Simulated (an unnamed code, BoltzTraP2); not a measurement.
## Band extrema and thermoelectric coefficients of H

Wanted: the gap, valleys, effective masses and constant-relaxation-time transport of H.

Main program and level: unnamed code; DFT PBEsol, scalar-relativistic, plane waves, PAW.

### Step 1. The starting structure

Symmetry: Cmce, No. 64, orthorhombic system. The conventional cell has a = 5.247 Å, b = 5.134 Å, c = 4.142 Å, α = 90.00°, β = 90.00°, γ = 90.00°. Nearest to H lie 1 H at 0.74 Å.

### Step 2. A first look on a coarse mesh

A coarse mesh with broad smearing shows cheaply whether there is a gap and how far the cell is from rest. The later settings follow from it.

Input file input.yaml:

```yaml
crystal:
  lattice:
    - [2.623481, -2.566905, 0.0]
    - [2.623481, 2.566905, 0.0]
    - [0.0, 0.0, 4.141818]
  atoms:
    - { symbol: H, position: [0.953296, 0.046704, 0.068509] }
    - { symbol: H, position: [0.453296, 0.546704, 0.431491] }
    - { symbol: H, position: [0.546704, 0.453296, 0.568509] }
    - { symbol: H, position: [0.046704, 0.953296, 0.931491] }
kpoints:
  mp_grid: { grid: [6, 6, 4] }
hamiltonian:
  xc: pbesol
scf:
  occupations: { method: gaussian, width: 0.1 }
output:
  forces: true
  stress: true
  eigenvalues: true
```

Run with:

```bash
> dft run input.yaml --threads 2 --pin off --max-ram 5120MiB --backend cpu --events-out ev --progress --plain --runs-dir out
```

Numbers of over 12 decimals in the logs are rounded to 6 here.

The program printed:

```text
Engine: dft, aarch64-unknown-linux-gnu
Pseudopotentials: kind: paw
Pseudopotential: H, paw, valence charge 1, recommended cutoff 420 eV (normal), H.paw
Functional definition: PBEsol
  exchange = pbesol_x
  correlation = pbesol_c
Crystal: 4 atoms, lattice volume = 55.784 Å³
Basis set: ecut = 420 eV, 1089 PW (Γ), exchange–correlation on 50×50×60 points (8 copies of the dense FFT grid, shifted against one another)
Bands: 6, of which v1, the nominal top of the filled ones, is band 2 counted from 1 (1 counted from 0)
Symmetry: 8 space group operations
Space group: Cmce (ITA 64), of the structure as read, at distance tolerance 3.8e-5 Å
k-points: 39 of 144
Non-local potential: H, projectors of the file, l = 0: 2, l = 1: 1
PAW form: soft (Blöchl's): semilocal exchange-correlation on the pseudo side does not see the compensation charge
PAW one-centre angular grid: H, 110 points (default); XC on 64 Gauss nodes
Initial density: superposition of atomic densities (neutral atoms: chi_scale 0, normalization atom), corrected by the library's trained network
Initial wavefunctions: pseudopotential atomic-orbital guess
Functional: x = pbesol(κ = 0.804, μ = 0.123457), c = pbesol(β = 0.046)
SCF iter   1: F=—  HF=-62.459245 eV  |F-HF|=—  |Δ(HF+E_count)|=         —  Δρ=3.56e-3  dr2=4.79e-3  ethr=1.77e-3  ⟨swp⟩=3.1  Hψ=1826  notcnv=0
preconditioner: auto → none  [insulator: Δε(μ)=9.065 eV  Ē_g=12.768 eV  σ=0.100 eV  W_gap=1.00  n_scr=6 (ndim 8)  ℏωp=9.9 eV  f_vac=0.020  D(μ)=0.00/eV (n_scr^D=0)  ε∞_Penn≈1.6]
SCF iter   2: F=—  HF=-62.458594 eV  |F-HF|=—  |Δ(HF+E_count)|=   6.50e-4  Δρ=1.24e-3  dr2=5.47e-4  ethr=1.20e-4  ⟨swp⟩=1.0  Hψ=546  notcnv=0
SCF iter   3: F=—  HF=-62.458737 eV  |F-HF|=—  |Δ(HF+E_count)|=   1.43e-4  Δρ=7.68e-5  dr2=1.17e-6  ethr=1.37e-5  ⟨swp⟩=2.0  Hψ=310  notcnv=0
SCF iter   4: F=—  HF=-62.458747 eV  |F-HF|=—  |Δ(HF+E_count)|=   1.02e-5  Δρ=9.28e-6  dr2=1.74e-8  ethr=2.93e-8  ⟨swp⟩=2.0  Hψ=312  notcnv=0
iter 5 did not close the SCF: its close was put off for the readings that it lacked (scf_convergence_deferred on its scf_iter line)
SCF iter   5: F=-62.458747 eV  HF=-62.458747 eV  |F-HF|=9.82e-10  |Δ(HF+E_count)|=   4.04e-8  Δρ=7.14e-7  dr2=1.05e-10  ethr=4.34e-10  ⟨swp⟩=2.4  Hψ=307  notcnv=0
SCF iter   6: F=-62.458747 eV  HF=-62.458747 eV  |F-HF|=1.42e-13  |Δ(HF+E_count)|=  9.97e-10  Δρ=5.08e-8  dr2=1.08e-12  ethr=2.62e-12  ⟨swp⟩=1.0  Hψ=662  notcnv=0
SCF 1 converged in 6 iterations: F = -62.458747 eV  dr2 = 1.08e-12
  greatest PAW one-centre occupation: 0.371 electrons in one spin orbital (limit 2), on the H atom at site 3 (counted from 0), in its partial waves of l = 0
SCF converged after 6 iterations
Free energy (F): -62.458747 eV
Harris-Foulkes:  -62.458747 eV  (|F-HF|=1.42e-13)
Internal energy: -62.458747 eV  (E = F + TS)
E sigma→0 (E₀):  -62.458747 eV
Fermi energy:    -3.664232 eV
--- Per-component energies (eV) ---
  E_band       = -35.708915
  E_kinetic    = 53.233026
  E_local      = -93.621213  (includes V_loc(G=0)·N_el)
  E_nonlocal   = 6.664009
  E_hartree    = 22.467287
  E_xc         = -34.125032
  E_vxc        = -44.206004  (∫ρ·V_xc dr)
  E_paw        = -2.145941  (= ΣΔE_a)
  E_vpaw       = -2.708268  (= ΣTr[D̂ρ^β])
  E_aug_tail   = -0.005031  (compensation charges beyond the density's cutoff)
  E_ewald      = -14.925852
  E_smearing   = -0.000000  (= −TS)
  E_closure    = -0.000000  (closes the sum)
  Σ components = -62.458747   (vs F -62.458747, Δ=0.00e0)
--- Forces (eV/Å), atoms counted from 1 ---
  atom   1  H      0.00000000     0.36959327     0.43777922
  atom   2  H      0.00000000     0.36959327    -0.43777922
  atom   3  H      0.00000000    -0.36959327     0.43777922
  atom   4  H      0.00000000    -0.36959327    -0.43777922
  max |Σ_I F_I| component: 0.00e0 eV/Å
--- Stress (GPa, compression-positive) ---
        0.022358       0.000000       0.000000
        0.000000       0.980527       0.000000
        0.000000       0.000000       1.454741
  P = ⅓ Tr σ = 0.8192 GPa (8.192 kbar)
--- Band table (eV; the first three rows and the last of 39) ---
  k-point 0: bands = ["-10.0560", "-8.2350", "3.0599", "4.3703", "4.8268", "6.9070"]
  k-point 1: bands = ["-9.7940", "-8.4936", "2.2977", "3.2180", "5.7513", "7.4306"]
  k-point 2: bands = ["-9.1446", "-9.1446", "2.1796", "2.1796", "7.3151", "7.3151"]
  k-point 38: bands = ["-8.6421", "-8.6421", "2.6786", "2.6786", "4.2253", "4.2253"]
```

Elapsed: 0.49 s, on 2 threads of Arm Neoverse V1, shared host; peak memory 0.25 GiB.

Reading the cycles: dr2 is the Hartree energy of the density residual (eV), the measure of convergence; HF is the Harris–Foulkes estimate of the energy, which meets the free energy F at convergence.

A gap read on the k-mesh alone can miss the band edges.

Numbers from this step:

```
free energy                         : -62.4587 eV
pressure                            : 0.8192 GPa
energy per atom                     : -15.61 eV
volume per atom                     : 13.95 Å³
VBM k                               : 0, 0, 0
CBM k                               : 0, -0.5, -0.5
gap on the ground-state mesh        : 9.143 eV
direct gap on the ground-state mesh : 9.768 eV
```

Force by atom:

| atom | x (eV/Å) | y (eV/Å) | z (eV/Å) | size |
| --- | --- | --- | --- | --- |
| H1 | 0.000 | 0.370 | 0.438 | 0.573 |
| H2 | 0.000 | 0.370 | -0.438 | 0.573 |
| H3 | 0.000 | -0.370 | 0.438 | 0.573 |
| H4 | 0.000 | -0.370 | -0.438 | 0.573 |

The cell starts near rest (0.8 GPa), and the mesh shows a gap of 9.14 eV.

### Step 3. Relaxation

Band edges move by tens of meV for each per cent of volume, so cell and ions are relaxed before anything is read from the bands.

input.yaml, the sections that differ from step 2:

```yaml
kpoints:
  mp_grid: { grid: [6, 6, 6] }
scf:
  occupations: { method: gaussian, width: 0.02 }
output:
  forces: true
  stress: true
  eigenvalues: true
  write_density: true
  write_potential: true
  elf: true
  volumetric_format: npy
relax:
  adjacent_minimum: "off"
  f_tol: 0.005
  max_steps: 80
  cell: { stress_tol: 0.05 }
# crystal, hamiltonian: as in step 2
```

The program printed:

```text
[...]
Crystal: 4 atoms, lattice volume = 55.784 Å³
Basis set: ecut = 420 eV, 1089 PW (Γ), exchange–correlation on 50×50×60 points (8 copies of the dense FFT grid, shifted against one another)
Bands: 6, of which v1, the nominal top of the filled ones, is band 2 counted from 1 (1 counted from 0)
Symmetry: 8 space group operations
[...]
k-points: 52 of 216
[...]
SCF iter   1: F=—  HF=-62.459242 eV  |F-HF|=—  |Δ(HF+E_count)|=         —  Δρ=3.56e-3  dr2=4.78e-3  ethr=1.77e-3  ⟨swp⟩=3.6  Hψ=2482  notcnv=0
[...]
SCF iter   6: F=-62.458745 eV  HF=-62.458745 eV  |F-HF|=1.28e-13  |Δ(HF+E_count)|=   1.03e-9  Δρ=5.25e-8  dr2=1.17e-12  ethr=2.73e-12  ⟨swp⟩=3.0  Hψ=1093  notcnv=0
SCF 1 converged in 6 iterations: F = -62.458745 eV  dr2 = 1.17e-12
[...]
relax step   1: F+E_penalty+E_count = -62.45874482 eV  Δ(F+E_penalty+E_count) = +0.000e0 eV  max|allowed force component| = 4.378e-1 eV/Å  Δτ_max = 0.0000 Å  P = +0.819 GPa  Ω = 55.784 Å³  (6 SCF iters, accepted)
Crystal: 4 atoms, lattice volume = 55.805 Å³
[...]
iter 1 solved again at ethr=4.22e-5 eV; its pass at ethr=3.10e-3 eV (dr2=1.69e-3 eV) is discarded
[...]
SCF iter   5: F=-62.467951 eV  HF=-62.467951 eV  |F-HF|=1.33e-8  |Δ(HF+E_count)|=   1.72e-7  Δρ=8.89e-6  dr2=2.71e-8  ethr=1.00e-8  ⟨swp⟩=6.7  Hψ=1122  notcnv=0
SCF 2 converged in 5 iterations: F = -62.467951 eV  dr2 = 2.71e-8
[...]
relax step   2: F+E_penalty+E_count = -62.46795092 eV  Δ(F+E_penalty+E_count) = -9.206e-3 eV  max|allowed force component| = 3.198e-2 eV/Å  Δτ_max = 0.0076 Å  P = +0.061 GPa  Ω = 55.805 Å³  energy of the carried Pulay correction = -1.956e-5 eV  (5 SCF iters, dr2 threshold 4.00e-7 eV, accepted)
Crystal: 4 atoms, lattice volume = 55.812 Å³
[...]
SCF iter   3: F=-62.468021 eV  HF=-62.468021 eV  |F-HF|=1.30e-8  |Δ(HF+E_count)|=   2.63e-7  Δρ=6.99e-6  dr2=9.60e-9  ethr=1.60e-9  ⟨swp⟩=5.0  Hψ=1295  notcnv=0
SCF 3 converged in 3 iterations: F = -62.468021 eV  dr2 = 9.60e-9
[...]
relax step   3: F+E_penalty+E_count = -62.46802088 eV  Δ(F+E_penalty+E_count) = -6.996e-5 eV  max|allowed force component| = 1.018e-3 eV/Å  Δτ_max = 0.0006 Å  P = +0.002 GPa  Ω = 55.812 Å³  energy of the carried Pulay correction = -2.578e-5 eV  (3 SCF iters, dr2 threshold 6.39e-8 eV, accepted)
[... from here on, the SCF cycles and remarks between the steps are left out ...]
relax step   4: F+E_penalty+E_count = -62.46804844 eV  Δ(F+E_penalty+E_count) = -2.756e-5 eV  max|allowed force component| = 6.755e-3 eV/Å  Δτ_max = 0.0003 Å  P = -0.013 GPa  Ω = 55.813 Å³  energy of the carried Pulay correction = -2.695e-5 eV  (4 SCF iters, accepted)
relax step   5: F+E_penalty+E_count = -62.46816922 eV  Δ(F+E_penalty+E_count) = -1.208e-4 eV  max|allowed force component| = 2.570e-2 eV/Å  Δτ_max = 0.0020 Å  P = -0.050 GPa  Ω = 55.806 Å³  energy of the carried Pulay correction = -2.059e-5 eV  (4 SCF iters, dr2 threshold 7.62e-9 eV, accepted)
relax step   6: F+E_penalty+E_count = -62.46829177 eV  Δ(F+E_penalty+E_count) = -1.226e-4 eV  max|allowed force component| = 2.578e-2 eV/Å  Δτ_max = 0.0030 Å  P = -0.050 GPa  Ω = 55.781 Å³  energy of the carried Pulay correction = +2.701e-6 eV  (3 SCF iters, dr2 threshold 4.13e-8 eV, accepted)
relax step   7: F+E_penalty+E_count = -62.46839010 eV  Δ(F+E_penalty+E_count) = -9.833e-5 eV  max|allowed force component| = 8.900e-3 eV/Å  Δτ_max = 0.0039 Å  P = -0.018 GPa  Ω = 55.739 Å³  energy of the carried Pulay correction = +4.124e-5 eV  (4 SCF iters, dr2 threshold 4.15e-8 eV, accepted)
relax step   8: F+E_penalty+E_count = -62.46841038 eV  Δ(F+E_penalty+E_count) = -2.028e-5 eV  max|allowed force component| = 1.126e-3 eV/Å  Δτ_max = 0.0012 Å  P = -0.003 GPa  Ω = 55.725 Å³  energy of the carried Pulay correction = +5.332e-5 eV  (3 SCF iters, dr2 threshold 4.95e-9 eV, accepted)
relax step   9: F+E_penalty+E_count = -62.46843096 eV  Δ(F+E_penalty+E_count) = -2.058e-5 eV  max|allowed force component| = 3.721e-3 eV/Å  Δτ_max = 0.0018 Å  P = +0.006 GPa  Ω = 55.711 Å³  energy of the carried Pulay correction = +6.615e-5 eV  (4 SCF iters, accepted)
relax step  10: F+E_penalty+E_count = -62.46848410 eV  Δ(F+E_penalty+E_count) = -5.314e-5 eV  max|allowed force component| = 5.675e-3 eV/Å  Δτ_max = 0.0065 Å  P = +0.010 GPa  Ω = 55.669 Å³  energy of the carried Pulay correction = +1.048e-4 eV  (5 SCF iters, accepted)
relax step  11: F+E_penalty+E_count = -62.46853836 eV  Δ(F+E_penalty+E_count) = -5.426e-5 eV  max|allowed force component| = 6.386e-4 eV/Å  Δτ_max = 0.0072 Å  P = +0.000 GPa  Ω = 55.617 Å³  energy of the carried Pulay correction = +1.524e-4 eV  (5 SCF iters, accepted)
[...]
SCF iter   5: F=-62.468624 eV  HF=-62.468624 eV  |F-HF|=8.95e-13  |Δ(HF+E_count)|=   1.41e-9  Δρ=1.06e-7  dr2=5.05e-12  ethr=1.00e-12  ⟨swp⟩=5.0  Hψ=884  notcnv=0
SCF 12 converged in 5 iterations: F = -62.468624 eV  dr2 = 5.05e-12
relax step  12: F+E_penalty+E_count = -62.46862381 eV  Δ(F+E_penalty+E_count) = -8.545e-5 eV  max|allowed force component| = 7.635e-4 eV/Å  Δτ_max = 0.0000 Å  P = -0.001 GPa  Ω = 55.617 Å³  stress off target by 3.11e-2 GPa  SCF on the basis re-selected at this cell (its energy is not comparable with the rows above)  (5 SCF iters)
basis re-selected at this cell: Δ(F+E_penalty+E_count) = -8.545e-5 eV, ΔP = -0.002 GPa vs the last step (what re-selecting the basis moved, of the pressure what is left beyond the Pulay correction that the steps carried, after the strain that the cell walked since its last selection, with what the two solves' SCF thresholds leave and, on support functions, any second-order correction that the steps lacked; it is no m [...]
SCF converged after 5 iterations
Free energy (F): -62.468624 eV
[...]
Internal energy: -62.468624 eV  (E = F + TS)
E sigma→0 (E₀):  -62.468624 eV
Fermi energy:    -3.650325 eV
[...]
--- Forces (eV/Å), atoms counted from 1 ---
  atom   1  H      0.00000000     0.00020679     0.00076355
  atom   2  H      0.00000000     0.00020679    -0.00076355
  atom   3  H     -0.00000000    -0.00020679     0.00076355
  atom   4  H     -0.00000000    -0.00020679    -0.00076355
  max |Σ_I F_I| component: 2.71e-20 eV/Å
--- Stress (GPa, compression-positive) ---
        0.000697      -0.000000       0.000000
       -0.000000      -0.031134       0.000000
        0.000000       0.000000       0.026667
  P = ⅓ Tr σ = -0.0013 GPa (-0.013 kbar)
--- Band table (eV; the first three rows and the last of 52) ---
[...]
--- Relaxed structure (11 steps of the walk, 11 accepted, 1 SCFs on fresh bases) ---
  F+E_penalty+E_count = -62.46862381 eV   max|allowed force component| = 7.635e-4 eV/Å   (the final SCF, on the basis selected at the relaxed cell)
  cell:  # Å, volume = 55.6170 Å³
    - [2.641675, -2.483104, 0.0]
    - [2.641675, 2.483104, 0.0]
    - [0.0, 0.0, 4.239387]
  atoms:
    - { symbol: H, position: [0.948345, 0.051655, 0.066041] }
    - { symbol: H, position: [0.448345, 0.551655, 0.433959] }
    - { symbol: H, position: [0.551655, 0.448345, 0.566041] }
    - { symbol: H, position: [0.051655, 0.948345, 0.933959] }
```

It took 8.6 s on 2 threads; peak memory 0.29 GiB.

The steps of the relaxation:

| step | energy less that of the first step (eV) | largest force component (eV/Å) | pressure (GPa) | volume (Å³) |
| --- | --- | --- | --- | --- |
| 1 | 0.0000 | 0.4378 | 0.82 | 55.78 |
| 2 | -0.0092 | 0.0320 | 0.06 | 55.81 |
| 3 | -0.0093 | 0.0010 | 0.00 | 55.81 |
| 4 | -0.0093 | 0.0068 | -0.01 | 55.81 |
| 5 | -0.0094 | 0.0257 | -0.05 | 55.81 |
| 6 | -0.0095 | 0.0258 | -0.05 | 55.78 |
| 7 | -0.0096 | 0.0089 | -0.02 | 55.74 |
| 8 | -0.0097 | 0.0011 | 0.00 | 55.73 |
| 9 | -0.0097 | 0.0037 | 0.01 | 55.71 |
| 10 | -0.0097 | 0.0057 | 0.01 | 55.67 |
| 11 | -0.0098 | 0.0006 | 0.00 | 55.62 |
| 12* | -0.0099 | 0.0008 | 0.00 | 55.62 |

Relaxation steps marked * repeat the geometry before them on a plane-wave basis chosen anew for their cell, so energy and pressure can jump there.

The run keeps the 8 symmetry operations that it works with, so distortions that break them were not tested.

| conventional cell, symmetrised | before | after | change |
| --- | --- | --- | --- |
| a (Å) | 5.247 | 5.283 | +0.7 % |
| b (Å) | 5.134 | 4.966 | -3.3 % |
| c (Å) | 4.142 | 4.239 | +2.4 % |
| volume (Å³/atom) | 13.95 | 13.90 | -0.3 % |

The atoms that moved most (Å, as changes of fractional coordinates times the final cell):

| atom | dx | dy | dz | length |
| --- | --- | --- | --- | --- |
| H1 | 0.000 | 0.025 | -0.010 | 0.027 |
| H4 | 0.000 | -0.025 | 0.010 | 0.027 |
| H2 | 0.000 | 0.025 | 0.010 | 0.027 |
| H3 | 0.000 | -0.025 | -0.010 | 0.027 |

Final coordinates:

```cif
data_structure
_symmetry_space_group_name_H-M 'P 1'
_symmetry_Int_Tables_number 1
_cell_length_a 3.6255
_cell_length_b 3.6255
_cell_length_c 4.2394
_cell_angle_alpha 90.000
_cell_angle_beta 90.000
_cell_angle_gamma 86.455
_cell_volume 55.62
loop_
_atom_site_label
_atom_site_type_symbol
_atom_site_fract_x
_atom_site_fract_y
_atom_site_fract_z
_atom_site_occupancy
H1 H 0.94835 0.05165 0.06604 1
H2 H 0.44835 0.55165 0.43396 1
H3 H 0.55165 0.44835 0.56604 1
H4 H 0.05165 0.94835 0.93396 1
```

Numbers from this step:

```
free energy                         : -62.4686 eV
pressure                            : -0.001257 GPa
energy per atom                     : -15.62 eV
volume per atom                     : 13.90 Å³
gap on the ground-state mesh        : 8.983 eV
direct gap on the ground-state mesh : 9.617 eV
```

ELF in the bc plane of the conventional cell at fractional x = 0.000, with atoms of H within 0.2 Å of it. It is the smooth field of the valence electrons, not physical close to the nuclei.

Ten even steps from '0' (0.03 × 1e-1) to '9' (9.99 × 1e-1), each cell a mean:
```
99960000005999
99720133101799
97202799710279
41017999971014
00049999996000
00059999998100
10017999996000
76102899982016
99720268620279
99960001001799
99982000004999
```
Columns run along b (5.0 Å), rows up along c (4.2 Å), edges of the conventional cell, whose origin can differ from the input's. Atoms in or near the plane, at fractional coordinates: H at (0.05, 0.07), H at (0.55, 0.43), H at (0.45, 0.57), H at (0.95, 0.93).

Valence density in the bc plane of the conventional cell at fractional x = 0.000, with atoms of H within 0.2 Å of it. It is the smooth field of the valence electrons, not physical close to the nuclei.

Ten even steps from '0' (0.0 e/Å³) to '9' (1.7 e/Å³), each cell a mean:
```
62000000000039
21000000000013
00000000000000
00000132000000
00000396200000
00000279610000
00000136410000
00000001100000
11000000000000
54100000000012
96100000000026
```
Columns run along b (5.0 Å), rows up along c (4.2 Å), edges of the conventional cell, whose origin can differ from the input's. Atoms in or near the plane, at fractional coordinates: H at (0.05, 0.07), H at (0.55, 0.43), H at (0.45, 0.57), H at (0.95, 0.93).

Electrostatic potential energy in the bc plane of the conventional cell at fractional x = 0.000, with atoms of H within 0.2 Å of it. With pseudopotentials it is smooth inside the atoms' cores, unlike the true potential.

Ten even steps from '0' (-41 eV) to '9' (1 eV), each cell a mean:
```
48999999999940
79999999999975
99999999999999
99999858999999
99999404899999
99999741389999
99999982289999
99999998899999
88999999999999
23899999999998
12899999999984
```
Columns run along b (5.0 Å; values clipped at the 3rd and 97th percentile), rows up along c (4.2 Å), edges of the conventional cell, whose origin can differ from the input's. Atoms in or near the plane, at fractional coordinates: H at (0.05, 0.07), H at (0.55, 0.43), H at (0.45, 0.57), H at (0.95, 0.93).

(Continued in part 2 of 3.)

[Launcher and loader lines and one remark on files are left out of these logs.]

[Logs are printed without paths, hosts, clocks, repeated set-up lines and the standing remarks that a program may print on its own settings, such as how far it seeks lower states.]

[Hosts, paths, dates, database ids (printed as entryN), source tags and the programs' standing remarks are cut or masked in the printed files.]
